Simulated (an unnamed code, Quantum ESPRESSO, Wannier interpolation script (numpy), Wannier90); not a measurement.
# Do two codes agree on the Hall response of TlCrTe2?, part 2 of 2

The same cell of TlCrTe2 goes through two programs. Which numbers are robust?

unnamed code, and Quantum ESPRESSO with Wannier90; PBE, plane waves, spinors with spin–orbit coupling; Wannier interpolation.

So far. Step 4 (Sums over the zone): On the meshes from coarse to fine the spin Hall component z:xy at 300 K reads 93, 96 and 98 (hbar/e) S/cm. The last step changes it by about 3 %, in the same direction as the step before and not much less, so it is still drifting. Step 5 (The state with spin–orbit coupling, Quantum ESPRESSO): The run ends ferromagnetic, in the typed pattern.

### Step 8. Wannier90

Level of this step: PBE plane-wave DFT on spinors with spin-orbit coupling, PseudoDojo norm-conserving fully relativistic potentials; Wannier functions (Wannier90).

The subspace is chosen for smoothness across the zone with the frozen states kept; with no localisation steps the functions are the projections of the trial orbitals on that subspace.

File w.win:

```
num_wann = 46
num_bands = 71
exclude_bands = 1-28
dis_win_max = 20.81
dis_froz_max = 12.78
dis_num_iter = 100
dis_conv_tol = 1e-7
dis_mix_ratio = 0.8
num_iter = 0
conv_tol = 1e-6
conv_window = 4
num_print_cycles = 50
guiding_centres = true
spinors = true
spn_formatted = true
write_u_matrices = true
begin projections
f=0.000000,0.000000,0.500000:s;d
f=0.000000,0.000000,0.000000:s;p;d
f=0.666667,0.333333,0.683303:s;p
f=0.333333,0.666667,0.316697:s;p
end projections
begin unit_cell_cart
ang
 4.10983299 0.00000000 0.00000000
 -2.05491650 3.55921978 0.00000000
 0.00000000 0.00000000 7.94888338
end unit_cell_cart
begin atoms_frac
Cr 0.00000000 0.00000000 0.50000000
Tl 0.00000000 0.00000000 0.00000000
Te 0.66666667 0.33333333 0.68330262
Te 0.33333333 0.66666667 0.31669738
end atoms_frac
mp_grid = 4 4 3
begin kpoints
 0.0000000000 0.0000000000 0.0000000000
 0.0000000000 0.0000000000 0.3333333333
 0.0000000000 0.0000000000 0.6666666667
 ... (the rest of the uniform mesh)
end kpoints
```

Run with:

```
> OMP_NUM_THREADS=1 mpirun -n 4 wannier90.x w > wannier90.out
```

Output:

```text
[excerpt: banners, tables of k-points and intermediate centres left out]
                                    SYSTEM
                                    ------
                              Lattice Vectors (Ang)
                    a_1     4.109833   0.000000   0.000000
                    a_2    -2.054917   3.559220   0.000000
                    a_3     0.000000   0.000000   7.948883
                   Unit Cell Volume:     116.27467  (Ang^3)
                        Reciprocal-Space Vectors (Ang^-1)
                    b_1     1.528818   0.882663  -0.000000
[...]
 All done: wannier90 exiting
```

Numbers from this step:

| Quantity | Value |
| --- | --- |
| gauge-invariant spread | 60.78 Å² |
| diagonal spread | 0.03608 Å² |
| off-diagonal spread | 26.25 Å² |
| total spread | 87.07 Å² |

Interpolated by postw90 (geninterp) along a path through the zone, the model misses the run's bands near the Fermi energy by 35 meV r.m.s. (191 meV at most).

### Step 9. Interpolation on dense meshes

The same sums are made on Wannier90's model.

A script takes Wannier90's subspace and gauge as they are, with no iterations of its own, and reads the exact spin matrices. Pairs of states closer than 0.02 eV are damped in the spin and orbital sums (the key broadening serves the optics alone). Meshes are rounded to multiples of the Wannier mesh, and the results are averaged over the point group, which imposes its zeros and equalities. Vectors are given as (σ_yz, σ_zx, σ_xy). The axis is that of the majority spin, which the programs print as a positive magnetization (up less down electrons); the magnetic moment of electrons points against their spin, so papers that count along it give the other sign.

File berry.in:

```
seed = w
model = wannier90
reduce_mesh = true
fermi_energy = 9.77693
temperature = 300
threads = 4
electrons = 31
moments = -0.000 -0.000 3.188  -0.000 -0.000 -0.010  -0.000 0.000 -0.133  -0.000 0.000 -0.133
meshes = 20 20 15  40 40 30  60 60 45
outer_window = -3.19 20.81
frozen_window = -3.19 12.78
broadening = 0.05
plane = -0.5 -0.5 -0.0  1 0 0  0 1 0
plane_points = 61
node_window = 0.2
node_mesh = 10
```

Run with:

```
> python berry.py berry.in
```

Output:

```text
Wannier interpolation of Berry-phase quantities

 bands 71, functions 46, k-points 48 (4 4 3), neighbours 8
 states in the outer window: 56 to 70; frozen: 37 to 42
 subspace: Omega_I = 60.7842 A^2 [...]; least singular value of the projections 3.18e-01; [...]; share on the trial orbitals 0.9683
 total spread 87.0653 A^2
   n      centre (A)                     spread (A^2)
   1    0.0000    0.0000    3.9744     3.4949
   2    0.0000    0.0000    3.9744     4.3228
   3    0.0000    0.0000    3.9744     0.7646
   4    0.0000    0.0000    3.9744     1.2289
   5    0.0000    0.0000    3.9744     0.7575
   6    0.0000    0.0000    3.9744     1.0696
[...]
sums are averaged over 12 operations of the point group (6 with time reversal)
 Fermi level of the model for 31 electrons at 300 K: 9.7800 eV (+3 meV from the typed one)
 model ready after 6 s

 anomalous Hall conductivity at the Fermi level (S/cm)
   mesh            T = 0: yz          zx          xy    |  T: yz          zx          xy       seconds   points summed
   20   20   15          0.0         0.0      -100.3  |         0.0         0.0      -101.4       8.3      6000
   40   40   30          0.0         0.0      -230.6  |         0.0         0.0      -122.8       8.7      5568
   60   60   45          0.0         0.0      -167.6  |         0.0         0.0      -121.8      24.8     16752
 mesh 20 20 15: spin Hall z:xy x:yz y:zx     112.3      37.8      21.8; orbital    -176.6       4.8     -10.7; Nernst   0.000   0.000  -0.442
 mesh 40 40 30: spin Hall z:xy x:yz y:zx     123.4      53.9      12.6; orbital    -185.0       5.0     -27.3; Nernst   0.000   0.000  -0.722
 mesh 60 60 45: spin Hall z:xy x:yz y:zx     122.8      45.5      13.1; orbital    -179.8       3.9     -19.3; Nernst   0.000   0.000  -0.515
 largest part removed by the averaging on the shifted mesh 20 20 15 (noise of model and mesh): ahc 1, shc 34, ohc 10

 at the Fermi level, T = 300 K: states below 31.000, density of states 1.108 /eV a cell
 anomalous Nernst conductivity yz zx xy (A/(m K)):     0.000     0.000    -0.515
 plasma energies xx yy zz (eV):    2.371    2.371    2.047
 spin moment of the model (muB):    0.000    0.000    3.071
 orbital moment about the atoms (muB):   0.0000   0.0000  -0.0286
 spin Hall conductivity ((hbar/e) S/cm); rows current, columns field
   x        24.9        0.0        0.0
             0.0      -24.9       45.5
             0.0      -13.1        0.0
   y         0.0      -24.9      -45.5
           -24.9        0.0        0.0
            13.1        0.0        0.0
   z         0.0      122.8        0.0
          -122.8        0.0        0.0
             0.0        0.0        0.0
 orbital (atom-centred) Hall conductivity ((hbar/e) S/cm); rows current, columns field
   x       171.4        0.0        0.0
             0.0     -171.4        3.9
             0.0       19.3        0.0
   y         0.0     -171.4       -3.9
          -171.4        0.0        0.0
           -19.3        0.0        0.0
   z         0.0     -179.8        0.0
           179.8        0.0        0.0
             0.0        0.0        0.0
[...]
curvature map on 61 x 61 points: largest |Omega| x y z (A^2)       14.4       16.2       24.0

 touching points of neighbouring bands within 0.2 eV: 2 found (1 s; the search isn't exhaustive)
    k (fractional)              lower band  E-EF (eV)  Chern number
   0.0000   0.0000   0.2396       29      -0.071       -1
   0.0036   0.0000  -0.2404       29      -0.071       -1

 done after 58 s
```

It took 58 s on 4 threads; peak memory 0.5 GiB.

The model follows the run's bands within 1.5 eV of the Fermi energy to 35 meV r.m.s. and 191 meV at worst, inside the 50 and 400 meV that were set as limits.

On the meshes from coarse to fine the Hall conductivity along the spin axis at 300 K reads -101, -123 and -122 S/cm. The last step changes it by under 1 %.

On the meshes from coarse to fine the spin Hall component z:xy at 300 K reads 112, 123 and 123 (hbar/e) S/cm. The last step changes it by under 1 %, so at the Fermi energy the sum has settled for this model.

### Step 10. The two chains compared

Potentials: norm-conserving in the unnamed code, norm-conserving in Quantum ESPRESSO (PseudoDojo in both, but not the same files for Te). Cutoffs 1020 and 1088.5 eV, self-consistent meshes 6×6×3 and 8×8×4, smearing 0.05 and 0.136 eV.

| quantity | unnamed code | Quantum ESPRESSO |
| --- | --- | --- |
| Hall conductivity along the spin axis (S/cm) | -89 | -122 |
| spin Hall conductivity ((hbar/e) S/cm) | 98 | 123 |
| miss along the path near the Fermi energy, r.m.s. (eV) | 0.02545 | 0.0347 |

The runs together. The anomalous Hall conductivity by shift of the Fermi energy, zero at the neutral filling:

| shift of the Fermi energy (eV) | unnamed code (S/cm) | Quantum ESPRESSO (S/cm) |
| --- | --- | --- |
| -1.50 | 137 | 70.8 |
| -1.40 | 79 | 25.8 |
| -1.35 | -1.2 | -58.8 |
| -1.25 | -11.2 | -23.7 |
| -1.20 | 120 | 116 |
| -1.10 | 459 | 403 |
| -1.00 | 571 | 436 |
| -0.95 | 458 | 346 |
| -0.85 | 119 | 112 |
| -0.75 | -115 | -90.6 |
| -0.70 | -178 | -143 |
| -0.60 | -234 | -189 |
| -0.55 | -237 | -212 |
| -0.45 | -216 | -235 |
| -0.35 | -138 | -142 |
| -0.30 | -116 | -129 |
| -0.20 | -82.2 | -112 |
| -0.10 | -80.2 | -124 |
| -0.05 | -95.2 | -138 |
| 0.00 | -89.1 | -122 |
| 0.05 | -35.5 | -72.4 |
| 0.10 | 15.2 | -25.9 |
| 0.20 | 67.3 | 51.2 |
| 0.30 | 145 | 145 |
| 0.35 | 188 | 198 |
| 0.45 | 217 | 306 |
| 0.55 | 488 | 422 |
| 0.60 | 405 | 294 |
| 0.70 | -147 | -130 |
| 0.75 | -275 | -239 |
| 0.85 | -428 | -363 |
| 0.95 | -444 | -349 |
| 1.00 | -432 | -338 |
| 1.10 | -455 | -434 |
| 1.20 | -670 | -750 |
| 1.25 | -845 | -866 |
| 1.35 | -815 | -631 |
| 1.40 | -623 | -514 |
| 1.50 | -679 | -632 |

### Step 11. Size in conductance quanta

The volume an atom is 29.07 Å³, and its cube root, d = 3.07 Å, serves as a length scale. One conductance quantum over that length gives (e²/h)/d = 3.874×10⁻⁵ S / 3.07×10⁻⁸ cm = 1262 S/cm. The computed -122 S/cm is -0.10 of that. For a sample with a resistivity of 50 μΩ cm (σ = 2×10⁴ S/cm, a value assumed for the example) the Hall angle would be -122/20000 = -0.61 %.

### Step 12. Results

| Property | Result |
| --- | --- |
| Hall conductivity along the spin axis, the unnamed code | -89 S/cm |
| Hall conductivity along the spin axis, Quantum ESPRESSO | -122 S/cm |
| spin Hall conductivity, the unnamed code | 98 (hbar/e) S/cm |
| spin Hall conductivity, Quantum ESPRESSO | 123 (hbar/e) S/cm |

The Hall conductivities, -89 and -122, differ by 27 % of the larger, more than the last mesh step of either sum. The cause can lie in the models or in the self-consistent states themselves; these runs don't tell which. The spin Hall conductivities, 98 and 123, differ by 20 % of the larger, more than the last mesh step of either sum. The cause can lie in the models or in the self-consistent states themselves; these runs don't tell which. A shift of the Fermi energy by ±0.1 eV moves the largest component of the unnamed-code model between -95.2 and 15.2 S/cm, so doping, disorder or another functional can change it much. The Nernst value follows the slope of the Hall curve: the Mott formula on that slope gives -0.44 A/(m K) against -0.46 from the full integral. Over the scan the two curves (xy) lie furthest apart at a shift of 1.35 eV (-815 against -631), which is 19 % of the larger curve's peak. Both models are summed by one script on like meshes, so this tests the states and the Wannier functions, not the sum. The spin operators differ too: projected for the unnamed code, exact for Quantum ESPRESSO. postw90, at 0 K, on coarse meshes and at the typed Fermi energy, gives a Hall vector of (1, 0, -1420) S/cm on 16×16×12; sums at 0 K on such meshes scatter widely, and this one lies far from the dense value. The self-consistent runs give net moments of 3.11 and 3.07 μB a cell. In the results only the spin Hall component with the spin along the moments is given; where spin–orbit splittings are small, it also hangs on the damping of close pairs (0.02 eV here). Only the intrinsic part is computed; wherever there are carriers, scattering adds side-jump and skew parts of either sign. The typed magnetic state was kept; it was not shown to be the lowest, and a real sample may order otherwise. The cell comes from a database of computed structures and need not be a phase that has been made.

[Logs and program files are shortened in this print: banners, set-up blocks, solver, clock and traceback lines can be left out without a mark of their own.]

[Logs are printed without paths, hosts, clocks, repeated set-up lines and the standing remarks that a program may print on its own settings, such as how far it seeks lower states.]

[Hosts, paths, dates, database ids (printed as entryN), source tags and the programs' standing remarks are cut or masked in the printed files.]

[Where a cell is said to come from a database of computed structures, the database is the Materials Project.]

[Lattice constants of own cells that a recipe calls measured were typed without a cited source.]

[This study's Quantum ESPRESSO runs used version 7.5.]
